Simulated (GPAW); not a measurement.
# TlCl (Pm-3m): G0W0 with GPAW, start to end

Aim: the G0W0 gap of TlCl (Pm-3m) on LDA, step by step.

Calculated with GPAW 26.7.0; LDA and many-body steps on it, plane waves.

The database entry behind the starting cell differs from later determinations by our own check (0.1 to 0.3 % short, probably kX units), so it need not match the best structure at ambient conditions.

**1. Starting point**

It takes space group Pm-3m (No. 221, cubic). Conventional cell: a = 3.834 Å, b = 3.834 Å, c = 3.834 Å, α = 90.00°, β = 90.00°, γ = 90.00°. Tl has 8 Cl at 3.32 Å nearest. Nearest to Cl lie 8 Tl at 3.32 Å. Farther neighbours and most contacts between anions are not listed.

Coordinates:

```cif
data_structure
_symmetry_space_group_name_H-M 'Pm-3m'
_symmetry_Int_Tables_number 221
_cell_length_a 3.8340
_cell_length_b 3.8340
_cell_length_c 3.8340
_cell_angle_alpha 90.000
_cell_angle_beta 90.000
_cell_angle_gamma 90.000
_cell_volume 56.36
loop_
_atom_site_label
_atom_site_type_symbol
_atom_site_symmetry_multiplicity
_atom_site_Wyckoff_symbol
_atom_site_fract_x
_atom_site_fract_y
_atom_site_fract_z
_atom_site_occupancy
Tl1 Tl 1 a 0.00000 0.00000 0.00000 1
Cl1 Cl 1 b 0.50000 0.50000 0.50000 1
```

The cell and positions come from the Crystallography Open Database and are kept as given unless a step says otherwise. Spin-orbit coupling is left out unless a step names it.

**2. Ground state**

This step: GPAW 26.7.0; DFT, LDA, plane waves, PAW.

The ground-state density comes first.

Contents of run.py:

```python
import json
import numpy as np
from gpaw.mpi import world
from ase import Atoms
from gpaw import GPAW, PW, FermiDirac

atoms = Atoms(['Tl', 'Cl'],
    cell=[[3.8340000000, 0.0000000000, 0.0000000000],
      [0.0000000000, 3.8340000000, 0.0000000000],
      [0.0000000000, 0.0000000000, 3.8340000000]],
    scaled_positions=[[0.0000000000, 0.0000000000, 0.0000000000],
      [0.5000000000, 0.5000000000, 0.5000000000]],
    pbc=(True, True, True))
calc = GPAW(mode=PW(450),
    xc='LDA',
    kpts={'size': (6, 6, 6), 'gamma': True},
    occupations=FermiDirac(0.001),
    nbands=-7,
    convergence={'density': 1e-6, 'bands': -3},
    maxiter=100,
    txt='gs.txt')
atoms.calc = calc
res = {'energy': atoms.get_potential_energy()}
kpts = calc.get_ibz_k_points()
res['kpts'] = kpts
res['eigenvalues'] = [calc.get_eigenvalues(kpt=k) for k in range(len(kpts))]
res['n_electrons'] = calc.get_number_of_electrons()
calc.write('gs.gpw')

if world.rank == 0:
    with open('result.json', 'w') as f:
        json.dump(res, f, default=lambda x: x.tolist())
```

The run is started by

```sh
$ mpirun -n 4 gpaw python run.py
```

Numbers of over 12 decimals in the logs are rounded to 6 here.

The program printed:

```text
__  _  _
 | _ |_)|_||  |
 |__||  | ||/\| - 26.7.0

Input parameters:
  mode=PW(ecut=450.000000),
  convergence={'density': 1e-06, 'bands': -3},
  kpts=MonkhorstPack(size=(6, 6, 6), gamma=True),
  maxiter=100,
  nbands=-7,
  occupations=Occupations(name='fermi-dirac', width=0.001, fixmagmom=False),
  xc=XC(name='LDA')
  [... matrices ...]
Diagonalizing LCAO Hamiltonian
Converting LCAO to pw mode
   .--------.
  /|        |
 * |        |
 | |  Cl    |
 | |        |
 | .--------.
 |/        /
 Tl-------*

Atoms  # Å, Bohr magnetons
|   | symbol |        x |        y |        z |    initial magnetic moments |
| 0 |     Tl | 0.000000 | 0.000000 | 0.000000 | ( 0.0000,  0.0000,  0.0000) |
| 1 |     Cl | 1.917000 | 1.917000 | 1.917000 | ( 0.0000,  0.0000,  0.0000) |

Unit cell  # Å
| periodic |        x |        y |        z |  lengths |    angles |
|      yes | 3.834000 | 0.000000 | 0.000000 | 3.834000 | 90.000000 |
|      yes | 0.000000 | 3.834000 | 0.000000 | 3.834000 | 90.000000 |
|      yes | 0.000000 | 0.000000 | 3.834000 | 3.834000 | 90.000000 |

Number of symmetries: 48
Symmetry operations  # r_c * U_cc + t_c -> r_c
|    | kind |            matrix            |
|  0 |  E   |  1, 0, 0,  0, 1, 0,  0, 0, 1 |
|  1 |  σ   |  1, 0, 0,  0, 1, 0,  0, 0,-1 |
|  2 |  σ   |  1, 0, 0,  0, 0, 1,  0, 1, 0 |
|  3 |  C4  |  1, 0, 0,  0, 0, 1,  0,-1, 0 |
|  4 |  C4  |  1, 0, 0,  0, 0,-1,  0, 1, 0 |
|  5 |  σ   |  1, 0, 0,  0, 0,-1,  0,-1, 0 |
|  6 |  σ   |  1, 0, 0,  0,-1, 0,  0, 0, 1 |
|  7 |  C2  |  1, 0, 0,  0,-1, 0,  0, 0,-1 |
|  8 |  σ   |  0, 1, 0,  1, 0, 0,  0, 0, 1 |
|  9 |  C2  |  0, 1, 0,  1, 0, 0,  0, 0,-1 |
| 10 |  C3  |  0, 1, 0,  0, 0, 1,  1, 0, 0 |
| 11 |  S6  |  0, 1, 0,  0, 0, 1, -1, 0, 0 |
| 12 |  S6  |  0, 1, 0,  0, 0,-1,  1, 0, 0 |
| 13 |  C3  |  0, 1, 0,  0, 0,-1, -1, 0, 0 |
| 14 |  C4  |  0, 1, 0, -1, 0, 0,  0, 0, 1 |
| 15 |  S4  |  0, 1, 0, -1, 0, 0,  0, 0,-1 |
| 16 |  C3  |  0, 0, 1,  1, 0, 0,  0, 1, 0 |
| 17 |  S6  |  0, 0, 1,  1, 0, 0,  0,-1, 0 |
| 18 |  σ   |  0, 0, 1,  0, 1, 0,  1, 0, 0 |
| 19 |  C4  |  0, 0, 1,  0, 1, 0, -1, 0, 0 |
| 20 |  C2  |  0, 0, 1,  0,-1, 0,  1, 0, 0 |
| 21 |  S4  |  0, 0, 1,  0,-1, 0, -1, 0, 0 |
| 22 |  S6  |  0, 0, 1, -1, 0, 0,  0, 1, 0 |
| 23 |  C3  |  0, 0, 1, -1, 0, 0,  0,-1, 0 |
| 24 |  S6  |  0, 0,-1,  1, 0, 0,  0, 1, 0 |
| 25 |  C3  |  0, 0,-1,  1, 0, 0,  0,-1, 0 |
| 26 |  C4  |  0, 0,-1,  0, 1, 0,  1, 0, 0 |
| 27 |  σ   |  0, 0,-1,  0, 1, 0, -1, 0, 0 |
| 28 |  S4  |  0, 0,-1,  0,-1, 0,  1, 0, 0 |
| 29 |  C2  |  0, 0,-1,  0,-1, 0, -1, 0, 0 |
| 30 |  C3  |  0, 0,-1, -1, 0, 0,  0, 1, 0 |
| 31 |  S6  |  0, 0,-1, -1, 0, 0,  0,-1, 0 |
| 32 |  C4  |  0,-1, 0,  1, 0, 0,  0, 0, 1 |
| 33 |  S4  |  0,-1, 0,  1, 0, 0,  0, 0,-1 |
| 34 |  S6  |  0,-1, 0,  0, 0, 1,  1, 0, 0 |
| 35 |  C3  |  0,-1, 0,  0, 0, 1, -1, 0, 0 |
| 36 |  C3  |  0,-1, 0,  0, 0,-1,  1, 0, 0 |
| 37 |  S6  |  0,-1, 0,  0, 0,-1, -1, 0, 0 |
| 38 |  σ   |  0,-1, 0, -1, 0, 0,  0, 0, 1 |
| 39 |  C2  |  0,-1, 0, -1, 0, 0,  0, 0,-1 |
| 40 |  σ   | -1, 0, 0,  0, 1, 0,  0, 0, 1 |
| 41 |  C2  | -1, 0, 0,  0, 1, 0,  0, 0,-1 |
| 42 |  C2  | -1, 0, 0,  0, 0, 1,  0, 1, 0 |
| 43 |  S4  | -1, 0, 0,  0, 0, 1,  0,-1, 0 |
| 44 |  S4  | -1, 0, 0,  0, 0,-1,  0, 1, 0 |
| 45 |  C2  | -1, 0, 0,  0, 0,-1,  0,-1, 0 |
| 46 |  C2  | -1, 0, 0,  0,-1, 0,  0, 0, 1 |
| 47 |  i   | -1, 0, 0,  0,-1, 0,  0, 0,-1 |

BZ-sampling:
  Number of BZ points: 216
  Number of IBZ points: 20

  Monkhorst-Pack size: [6, 6, 6]
  Monkhorst-Pack shift: [0.083333, 0.083333, 0.083333]

K-points  # in reciprocal-cell coordinates
|     |                                coordinates |     weight |
|   0 | (  0.00000000,   0.00000000,   0.00000000) | 0.00462963 |
|   1 | (  0.16666667,   0.00000000,   0.00000000) | 0.02777778 |
|   2 | (  0.16666667,   0.16666667,   0.00000000) | 0.05555556 |
|   3 | (  0.16666667,   0.16666667,   0.16666667) | 0.03703704 |
|   4 | (  0.33333333,   0.00000000,   0.00000000) | 0.02777778 |
|   5 | (  0.33333333,   0.16666667,   0.00000000) | 0.11111111 |
|   6 | (  0.33333333,   0.16666667,   0.16666667) | 0.11111111 |
|   7 | (  0.33333333,   0.33333333,   0.00000000) | 0.05555556 |
|   8 | (  0.33333333,   0.33333333,   0.16666667) | 0.11111111 |
|   9 | (  0.33333333,   0.33333333,   0.33333333) | 0.03703704 |
| ... |                                            |            |
|  19 | (  0.50000000,   0.50000000,   0.50000000) | 0.00462963 |

Plane wave coefficients: 1233
Cutoff: 450.000000 eV

Spin-components: 1 (collinear spins)
Bands:           17
Projectors:      11
Spin-degeneracy: 2
Datatype:        complex128

  Storage: CPU
  Wave functions: 6_598_720 bytes (1_649_680 per core)
  Projectors: 8_539_520 bytes (2_134_880 per core)
  [... matrices ...]
Parallelization:
  kpt:    4
  domain: 1
  band:   1

Density:
  Valence electrons: 20.0
  Components: 1
  Grid points: [20 20 20]
  Charge: 0.0  # |e|

Potential:
  Grid points: [20 20 20]

species:
  Tl:
    name:    Thallium
    Z:       81.0
    valence: 13
    core:    68
    charge:  0.0  # [|e|]
    compensation charges:
      type: gauss
      rc: 0.38  # [Å]
      lmax: 2
    cutoffs:
      filter: 2.11  # [Å]
      core: 2.55  # [Å]
    projectors
    | kind |    occ | energy [eV] | rcut [Å] |
    |   6s |  2.000 |      -9.777 |    1.212 |
    |   6p |  1.000 |      -2.584 |    1.270 |
    |   5d | 10.000 |     -15.654 |    1.191 |
    |    s |        |      17.435 |    1.212 |
    |    p |        |      24.627 |    1.270 |
    |    d |        |      11.557 |    1.191 |

    Using partial waves for Tl as LCAO basis

  Cl:
    name:    Chlorine
    Z:       17.0
    valence: 7
    core:    10
    charge:  0.0  # [|e|]
    compensation charges:
      type: gauss
      rc: 0.25  # [Å]
      lmax: 2
    cutoffs:
      filter: 1.40  # [Å]
      core: 1.49  # [Å]
    projectors
    | kind |    occ | energy [eV] | rcut [Å] |
    |   3s |  2.000 |     -20.688 |    0.794 |
    |   3p |  5.000 |      -8.701 |    0.794 |
    |    s |        |       6.523 |    0.794 |
    |    p |        |      18.511 |    0.794 |
    |    d |        |       0.000 |    0.794 |

    Using partial waves for Cl as LCAO basis

Reference energy: -562266.967151  # eV

eigensolver:
  PPCG
  Converge bands: -3
  niter=2

density mixing:
  MSR1-Mixer
  Pratt-step length: 0.05
  Maximum mixing coefficient: 0.75
  Old densities: 10
  SVD Regularization: 0.005
  Good broyden scale: 1.0
  Trust region scale: 1.0
  Backstep threshold: 4.0
  History deletion threshold: 6.0
  Fourier metric: weight=20.0, sigma=0.015

occupation numbers:
  Fermi-Dirac:
    width: 0.0010  # eV

poisson solver:
  ecut: 3600.000000  # eV

xc functional:
  name: None

Initialization done in: 0.805 s

convergence criteria:
- Maximum integral of absolute [dens]ity change: 1e-06 electrons / valence electron
- Maximum [total energy] change in last 3 cyles: 0.0005 eV / valence electron
- Maximum integral of absolute [eigenst]ate change: 4e-08 eV^2 / valence electron
maximum number of iterations: 100

SCF iterations
|iter     |     time |      energy | eigst |  dens |
|iter:   1|  |   -7.481652 | +1.46 |       |
|iter:   2|  |   -7.412318 | +0.28 | -1.34 |
|iter:   3|  |   -7.161086 | -1.03 | -1.38 |
|iter:   4|  |   -7.156240 | -2.06 | -1.89 |
|iter:   5|  |   -7.155490c| -3.76 | -2.30 |
|iter:   6|  |   -7.155495c| -5.23 | -3.22 |
|iter:   7|  |   -7.155496c| -6.57 | -3.63 |
|iter:   8|  |   -7.155496c| -7.40c| -4.76 |
|iter:   9|  |   -7.155496c| -8.03c| -5.48 |
|iter:  10|  |   -7.155496c| -8.58c| -6.07c|

Converged in 10 steps
SCF loop duration: 1.094 s (0.109 s/step)
Energy contributions relative to reference atoms: (reference = -562266.967151)
  [... matrices ...]
Energy contributions:
  Kinetic:           6.835133
  Coulomb:          -7.954184
  Zero:              0.075422
  External:          0.000000
  Xc:               -6.111867
  Entropy:          -0.000000
  Spinorbit:         0.000000
  ----------------------------
  Free energy:      -7.155496
  Extrapolated:     -7.155496

dipole moment: (-15.936046, -15.936046, -15.936046)  # |e|*Ang

Fermi level: 3.800
Eigenvalues  # (at kpt = [0.000, 0.000, 0.000])
| band index |      eig [eV] | occ [0-2] |
|          0 |       -10.739 |     2.000 |
|        ... |               |           |
|          2 |        -6.917 |     2.000 |
|          3 |        -6.671 |     2.000 |
|          4 |        -6.671 |     2.000 |
|          5 |        -6.671 |     2.000 |
|          6 |        -1.713 |     2.000 |
|          7 |         1.430 |     2.000 |
|          8 |         1.430 |     2.000 |
|          9 |         1.430 |     2.000 |
|         10 |        10.545 |     0.000 |
|         11 |        10.545 |     0.000 |
|         12 |        10.559 |     0.000 |
|         13 |        10.559 |     0.000 |
|         14 |        10.559 |     0.000 |
|         15 |        15.287 |     0.000 |
|         16 |        16.788 |     0.000 |

Gap: 1.821 eV
Transition (v -> c):
  (s=0, k=10, n=9, [0.50, 0.00, 0.00]) -> (s=0, k=10, n=10, [0.50, 0.00, 0.00])
No difference between direct/indirect transitions
# Writing to gs.gpw (mode='')
  [... matrices ...]
```

It took 3.3 s on 4 MPI ranks of Arm Neoverse V2, shared host; peak memory 0.58 GiB.

This step gave:

| Item | Value |
| --- | --- |
| total energy | -7.155 eV |
| gap | 1.821 eV |
| k of the valence top | 0.5, 0, 0 |
| k of the conduction bottom | 0.5, 0, 0 |
| least direct gap | 1.821 eV |

The gap is direct, at (0.500, 0.000, 0.000).

**3. Empty states on the mesh, 4×4×4 mesh, 137 bands**

The sums over transitions need many empty states on a uniform mesh; this step solves for them.

Contents of run.py:

```python
import json
import numpy as np
from gpaw.mpi import world
from gpaw import GPAW

calc = GPAW('gs.gpw').fixed_density(kpts={'size': (4, 4, 4), 'gamma': True},
    parallel={'domain': 1, 'band': 1},
    txt='nscf.txt')
calc.diagonalize_full_hamiltonian(nbands=137)
calc.write('full.gpw', mode='all')
res = {}
kpts = calc.get_ibz_k_points()
res['kpts'] = kpts
res['eigenvalues'] = [calc.get_eigenvalues(kpt=k) for k in range(len(kpts))]
res['n_electrons'] = calc.get_number_of_electrons()

if world.rank == 0:
    with open('result.json', 'w') as f:
        json.dump(res, f, default=lambda x: x.tolist())
```

The run is started by

```sh
$ mpirun -n 4 gpaw python run.py
```

The program printed:

```text
Diagonalizing LCAO Hamiltonian
Converting LCAO to pw mode
convergence criteria:
- Maximum integral of absolute [eigenst]ate change: 4e-08 eV^2 / valence electron
maximum number of iterations: 100

SCF iterations
|iter     |     time |      energy | eigst |  dens |
|iter:   1|  |             | +1.22 |       |
|iter:   2|  |             | +0.18 |       |
|iter:   3|  |             | -0.68 |       |
[...]
|iter:   9|  |             | -6.38 |       |
|iter:  10|  |             | -7.21 |       |
|iter:  11|  |             | -7.87c|       |
SCF steps: 11
  __  _  _
 | _ |_)|_||  |
 |__||  | ||/\| - 26.7.0

Input parameters:
  mode=PW(ecut=450.000000),
  convergence={'density': 1e-06, 'bands': -3},
  gpts=array([20, 20, 20]),
  kpts=MonkhorstPack(size=(4, 4, 4), gamma=True),
  maxiter=100,
  nbands=17,
  occupations=Occupations(name='fermi-dirac', width=0.001, fixmagmom=False),
  parallel={'domain': 1, 'band': 1},
  xc=XC(name='LDA')
Matrix size: 1221x1221
# Writing to full.gpw (mode='all')
  [... matrices ...]

timing:  # [seconds]
  Total: 4.642  # ━━━━━━━━━━━━━━━━━━━━━━━━━━━━━━━━━━━━━━━━━━━━━━━━━━━━━━━━━━━
```

The job ended after 7.7 s (4 MPI ranks; peak memory 0.99 GiB).

This step gave:

- gap: 1.821 eV
- k of the valence top: 0.5, 0, 0
- k of the conduction bottom: 0.5, 0, 0
- least direct gap: 1.821 eV
- k points computed: 10
- lowest point of the top converged band, above the valence top: 86.0952 eV

On this mesh the gap is 1.821 eV.

**4. Screening and self-energy, 4×4×4 mesh, 127 bands, screening to 100 eV**

G0W0 replaces the xc potential by the self-energy, built once from these orbitals. Only a window of levels is corrected, while the sums run over the empty bands that the input names.

This step: G0W0 on LDA, plane waves, PAW.

Contents of run.py:

```python
import json
import numpy as np
from gpaw.mpi import world
from gpaw.response.g0w0 import G0W0

gw = G0W0('full.gpw',
    filename='gw',
    kpts=[0, 4],
    bands=(8, 12),
    ecut=100,
    nbands=127,
    integrate_gamma='WS',
    ppa=True)
gw.calculate()
res = {mode: {k: v for k, v in r.items() if k != 'sigma_eskwn'}
       for mode, r in gw.all_results.items()}

if world.rank == 0:
    with open('result.json', 'w') as f:
        json.dump(res, f, default=lambda x: x.tolist())
```

The run is started by

```sh
$ mpirun -n 4 gpaw python run.py
```

The program printed:

```text
Using integrator: PointIntegrator
FrequencyGridDescriptor(from 0.000+0.000j to 0.000+27.211j eV, 2 points)
Nonperiodic BCs:  [False False False]
Using integrator: PointIntegrator
FrequencyGridDescriptor(from 0.000+0.000j to 0.000+27.211j eV, 2 points)
Nonperiodic BCs:  [False False False]
  ___  _ _ _
 |   || | | |
 | | || | | |
 |__ ||_____|
 |___|

BZ k-points: Symmetries present (total): 48

  [... matrices ...]
64 k-points: 4 x 4 x 4 Monkhorst-Pack grid + [1/8,1/8,1/8]
10 k-points in the irreducible part of the Brillouin zone
       k-points in crystal coordinates                weights
   0:     0.00000000    0.00000000    0.00000000          1/64
   1:     0.25000000    0.00000000    0.00000000          6/64
   2:     0.25000000    0.25000000    0.00000000         12/64
   3:     0.25000000    0.25000000    0.25000000          8/64
   4:     0.50000000    0.00000000    0.00000000          3/64
   5:     0.50000000    0.25000000    0.00000000         12/64
   6:     0.50000000    0.25000000    0.25000000         12/64
   7:     0.50000000    0.50000000    0.00000000          3/64
   8:     0.50000000    0.50000000    0.25000000          6/64
   9:     0.50000000    0.50000000    0.50000000          1/64

Distributing spins, k-points and bands (1 x 2 x 4) over 4 processes
Number of blocks: 1

Quasi particle states:
k-points (IBZ indices): [0, 4]
Band range: (8, 12)
  [... matrices ...]
Computational parameters:
Plane wave cut-off: 100 eV
Number of bands: 127
Coulomb cutoff: None
Broadening: 0.1 eV

fxc modes: GW
Kernel: RPA
Using Godby-Needs plasmon-pole approximation:
  Fitting energy: i*E0, E0 = 1.000 Hartree
Summing all q:

Calculating screened Coulomb potential
No Coulomb truncation
FrequencyGridDescriptor(from 0.000+0.000j to 0.000+27.211j eV, 2 points)
Removing empty qpoint cache files...

Calculating chi0 body with:
    Ground state adapter containing:
    Number of spins: 1
    Number of kpoints: 64
    Number of irreducible kpoints: 10
    Number of completely occupied states: 10
    Number of partially occupied states: 10
    Occupied states memory: 1.220703125 M / cpu

    Linear response parametrization:
    q_c: [0.0, 0.0, 0.0]
    Number of frequency points: 2
    Planewave cutoff: 100.0
    Number of bands: 127
    Number of planewaves: 123
    Broadening (eta): 1e-06
    comm.size: 4
    kncomm.size: 4
    blockcomm.size: 1

    Memory estimate of potentially large arrays:
        chi0_wGG: 0.461700 M / cpu
Integrating chi0 body.

Symmetries of q_c:
    Direct symmetries (Uq -> q): 48
    Indirect symmetries (TUq -> q): 0
In total 48 allowed symmetries.

  [... matrices ...]
10 groups of equivalent kpoints. 84.375% reduction.

Integral kind: response function
Integrating chi0 head and wings.

Symmetries of q_c:
    Direct symmetries (Uq -> q): 48
    Indirect symmetries (TUq -> q): 0
In total 48 allowed symmetries.

  [... matrices ...]
10 groups of equivalent kpoints. 84.375% reduction.

Integral kind: response function wings

Calculating chi0 body with:
    Ground state adapter containing:
    Number of spins: 1
    Number of kpoints: 64
    Number of irreducible kpoints: 10
    Number of completely occupied states: 10
    Number of partially occupied states: 10
    Occupied states memory: 1.220703125 M / cpu

[... the further q-points ...]

Results:
f:      Occupation numbers
eps:     KS-eigenvalues [eV]
vxc:     KS vxc [eV]
exx:     Exact exchange [eV]
sigma:   Self-energies [eV]
dsigma:  Self-energy derivatives
Z:       Renormalization factors
qp:      QP-energies [eV]

k-point 0 (0): (0.000, 0.000, 0.000)                GW
band       f     eps     vxc     exx   sigma  dsigma       Z      qp
                                                                   GW
   8   1.000   1.430 -15.960 -20.008   3.072  -0.299   0.770   0.678
   9   1.000   1.430 -15.960 -20.008   3.072  -0.299   0.770   0.678
  10   0.000  10.545 -10.161  -5.264  -4.149  -0.219   0.821  11.158
  11   0.000  10.545 -10.161  -5.264  -4.149  -0.219   0.821  11.158

k-point 1 (4): (0.500, 0.000, 0.000)                GW
band       f     eps     vxc     exx   sigma  dsigma       Z      qp
                                                                   GW
   8   1.000   1.886 -16.985 -20.928   3.016  -0.295   0.772   1.170
   9   1.000   2.965 -17.515 -19.813   1.679  -0.263   0.792   2.475
  10   0.000   4.786 -10.928  -7.035  -3.095  -0.208   0.828   5.447
  11   0.000   9.289 -11.798  -6.634  -3.900  -0.214   0.824  10.330
```

Wall time 19 s (4 MPI ranks); peak memory 1.1 GiB.

Numbers from this step:

- G0W0 gap on the points computed: 2.972 eV
- least direct G0W0 gap on the computed points: 2.972 eV
- Z at the valence top: 0.7920
- Z at the conduction bottom: 0.8281
- starting gap on the mesh: 1.821 eV
- k of the valence top: 0.5, 0, 0
- k of the conduction bottom: 0.5, 0, 0

The gap on the mesh goes from 1.82 eV to 2.97 eV, a correction of +1.15 eV.

Limits: finite bands, cutoff and mesh; no spin-orbit coupling; coarse k mesh. v1 is the top filled band, c1 the lowest empty one. The levels before and after the correction (eV, zero at the valence-band top of each column):

```csv
,conduction bottom,valence top
Kohn-Sham,1.82,0.00
G0W0,2.97,0.00
```

```csv
,level,energy (eV)
Kohn-Sham,(0.5 0 0) v2,-1.080
Kohn-Sham,(0.5 0 0) v1,0.000
Kohn-Sham,(0.5 0 0) c1,1.821
Kohn-Sham,(0.5 0 0) c2,6.324
G0W0,(0.5 0 0) v2,-1.305
G0W0,(0.5 0 0) v1,0.000
G0W0,(0.5 0 0) c1,2.972
G0W0,(0.5 0 0) c2,7.855
```

**5. Where the time went**

Times are wall times on 4 MPI ranks of Arm Neoverse V2, shared host, good to a factor of about two.

```
                     step   time  share  memory (GiB)
             ground state  3.3 s   11 %          0.58
 empty states on the mesh  7.7 s   26 %          0.99
screening and self-energy   19 s   63 %           1.1
```

**6. Outcome**

```
LDA gap              : 1.82 eV, direct
G0W0 gap on the mesh : 2.97 eV
GW settings          : 4×4×4 mesh, 127 bands, screening to 100 eV, Godby-Needs plasmon pole
known limits         : not at the basis limit; no spin-orbit coupling; coarse k mesh
```

What this shows: G0W0 moves the gap on the mesh from 1.82 eV to 2.97 eV (+1.15 eV), with Z of 0.79 and 0.83 at the edges. Only 2 of the mesh's irreducible points were corrected, so a valley elsewhere could overtake. The dearest step here is «screening and self-energy». Bands and cutoff are finite, so the gap is not at the basis limit. The miss can reach some tenths of an eV and take either sign; the mesh is an error of its own. These stock PAW sets were not made for GW. In the G0W0 run levels were corrected at 2 k points alone, so a gap called «on the mesh» is the least over those, and an edge elsewhere would be missed. The 4×4×4 mesh is coarse for this cell, which bears on the long-range parts of exchange and screening. Where an edge is built on 6p states of lead, bismuth or thallium, scalar-relativistic gaps usually stand too wide, by a few tenths to over one eV. The many-body steps are scalar-relativistic: spin-orbit coupling is not in them.

[Paths, hosts, dates, memory and timing lines, banners, echoed tables and standing remarks are left out of the program output.]

[Logs are printed without paths, hosts, clocks, repeated set-up lines and the standing remarks that a program may print on its own settings, such as how far it seeks lower states.]

[Runs of the session that timed out or met a known fault of the program may be left out.]

[Hosts, paths, dates, database ids (printed as entryN), source tags and the programs' standing remarks are cut or masked in the printed files.]
